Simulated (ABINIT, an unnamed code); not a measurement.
# CdF2 (Fm-3m): changed settings of a GW run in ABINIT

A base run on CdF2 (Fm-3m), then changed inputs.

Method: PBE and many-body steps on it, plane waves, in ABINIT 10.8.3.

Report form: the programs' logs are mostly left out.

## 1. Starting point

The structure is cubic, space group Fm-3m (No. 225). Conventional cell: a = 5.388 Å, b = 5.388 Å, c = 5.388 Å, α = 90.00°, β = 90.00°, γ = 90.00°. Nearest to Cd lie 8 F at 2.33 Å. Nearest to F lie 4 Cd at 2.33 Å. Farther neighbours and most contacts between anions are not listed.

The cell and positions come from the Crystallography Open Database and are kept as given unless a step says otherwise.

## 2. Screening, 4×4×4 mesh, 64 bands, screening to 141.5 eV

This step: ABINIT 10.8.3; RPA screening on PBE, plane waves, norm-conserving pseudopotentials.

The RPA dielectric matrix is built and inverted for each q.

Input file run.abi:

```
acell 3*1.0 Angstrom
rprim 
  0.000000000000 2.694000000000 2.694000000000
  2.694000000000 -0.000000000000 2.694000000000
  2.694000000000 2.694000000000 -0.000000000000
ntypat 2
znucl 48 9
natom 3
typat 1 2 2
xred 
  0.000000000000 0.000000000000 0.000000000000
  0.250000000000 0.250000000000 0.250000000000
  0.750000000000 0.750000000000 0.750000000000
pp_dirpath "pseudos"
pseudos "Cd.upf, F.upf"
ecut 47
ngkpt 4 4 4
nshiftk 1
shiftk 0 0 0
kptopt 1
chksymbreak 0
istwfk *1
occopt 1
irdwfk 1
optdriver 3
nband 64
ecuteps 5.2
inclvkb 2
awtr 1
symchi 1
indata_prefix "in"
outdata_prefix "out"
tmpdata_prefix "tmp"
```

Command:

```bash
$ OMP_NUM_THREADS=1 mpirun -n 4 abinit run.abi > log
```

Elapsed: 16 s, on 4 MPI ranks of Arm Neoverse V2, shared host; peak memory 0.84 GiB; 63 s of CPU time.

Numbers from this step:

```yaml
eps_infinity_with_local_fields_on_this_mesh_along_the_program_s_q_direction: 2.745
the_same_without_local_fields: 2.884
plasma_frequency: 34.62 eV
plane_waves_in_the_screening_matrix: 169
```

Local fields lower ε∞ by 5 %. On a Γ-centred mesh this coarse the value itself is usually too large, while a short band sum pulls it down.

## 3. Base

The self-energy is evaluated for the states that the input lists, and the levels follow from it, in one-shot runs by the linearised quasiparticle equation.

This step: G0W0 on PBE, plane waves, norm-conserving pseudopotentials.

Changes to run.abi since step 2:

```diff
@@ -24,8 +24,17 @@
 irdwfk 1
-optdriver 3
+optdriver 4
 nband 64
+gwcalctyp 0
+ecutsigx 47
+symsigma 1
+nkptgw 2
+kptgw 
+  -0.2500000000 0.5000000000 0.2500000000
+  0.0000000000 0.0000000000 0.0000000000
+bdgw 
+  16 19
+  15 21
 ecuteps 5.2
-inclvkb 2
-awtr 1
-symchi 1
+irdscr 1
+ppmodel 1
 indata_prefix "in"
```

Elapsed: 5.3 s, on 4 MPI ranks; peak memory 0.7 GiB; 21 s of CPU time.

Numbers from this step:

- G0W0 gap on the points computed: 5.344 eV
- starting gap on the mesh: 3.124 eV
- k of the valence top: -0.25, 0.5, 0.25
- k of the conduction bottom: 0, 0, 0
- Z at the valence top: 0.802
- Z at the conduction bottom: 0.875
- least direct G0W0 gap on the computed points: 6.097 eV

The gap on the mesh goes from 3.12 eV to 5.34 eV, a correction of +2.22 eV.

## 4. Smaller part of the screening matrix

Changes to run.abi since step 3:

```diff
@@ -36,3 +36,3 @@
   15 21
-ecuteps 5.2
+ecuteps 1.3
 irdscr 1
```

The job ended after 3 s (4 MPI ranks; peak memory 0.33 GiB; 12 s of CPU time).

This step gave:

| Item | Value |
| --- | --- |
| G0W0 gap on the points computed | 6.834 eV |
| starting gap on the mesh | 3.124 eV |
| k of the valence top | -0.25, 0.5, 0.25 |
| k of the conduction bottom | 0, 0, 0 |
| Z at the valence top | 0.859 |
| Z at the conduction bottom | 0.886 |
| least direct G0W0 gap on the computed points | 7.454 eV |

## 5. Another k mesh than the file's

Changes to run.abi since step 4:

```diff
@@ -16,3 +16,3 @@
 ecut 47
-ngkpt 4 4 4
+ngkpt 5 5 5
 nshiftk 1
@@ -36,3 +36,3 @@
   15 21
-ecuteps 1.3
+ecuteps 5.2
 irdscr 1
```

The job ended after 1.6 s (4 MPI ranks; peak memory 0.06 GiB).

The run stopped with an error after 1.6 s.

The program's words: Cannot continue, basic dimensions/parameters reported in the header do not agree with input file. Check consistency between the content of the WFK external file and the input file.

The fault put into this input: another k mesh than the file's.

## 6. The runs together

Times are wall times on 4 MPI ranks of Arm Neoverse V2, shared host, good to a factor of about two. A run's time includes the screening step that it read.

| run | mesh | bands | screening cutoff (eV) | DFT gap (eV) | gap on the mesh (eV) | direct (eV) | ε∞ used | time |
| --- | --- | --- | --- | --- | --- | --- | --- | --- |
| base | 4×4×4 | 64 | 141.5 | 3.124 | 5.344 | 6.097 | 2.75 | 21 s |
| smaller part of the screening matrix | 4×4×4 | 64 | 35.4 | 3.124 | 6.834 | 7.454 | 2.75 | 19 s |

## 7. What came out

```json
{
  "base": "5.344 eV",
  "smaller part of the screening matrix": "6.834 eV",
  "known limits": "not at the basis limit; d shell near the gap, gap tends to lie low; no spin-orbit coupling; coarse k mesh"
}
```

What this shows: Smaller part of the screening matrix: +1.490 eV against base (keys changed: ecuteps). Bands and cutoff are finite, so the gap is not at the basis limit. The miss can reach some tenths of an eV and take either sign; the mesh is an error of its own. In the G0W0 runs levels were corrected at 2 k points alone, so a gap called «on the mesh» is the least over those, and an edge elsewhere would be missed. The 4×4×4 mesh is coarse for this cell, which bears on the long-range parts of exchange and screening. A d shell, filled or nearly so, lies near the gap. One-shot GW converges very slowly in bands there, not always from below, and on a semilocal start the gap tends to come out low; starts rich in exact exchange can overshoot instead. The many-body steps are scalar-relativistic: spin-orbit coupling is not in them.

[Paths, hosts, dates, memory and timing lines, banners, echoed tables and standing remarks are left out of the program output.]

[Logs are printed without paths, hosts, clocks, repeated set-up lines and the standing remarks that a program may print on its own settings, such as how far it seeks lower states.]

[Runs of the session that timed out or met a known fault of the program may be left out.]

[Hosts, paths, dates, database ids (printed as entryN), source tags and the programs' standing remarks are cut or masked in the printed files.]

[G0W0 gaps are taken among the corrected bands and points alone; a level outside them can change the order at an edge.]

[Where the unnamed code stands beside ABINIT at settings called matched, ABINIT's density can come from a denser mesh and the files from another edition; pairs whose starting gaps differed by over 0.03 eV were left out, so agreement reads better than it is.]
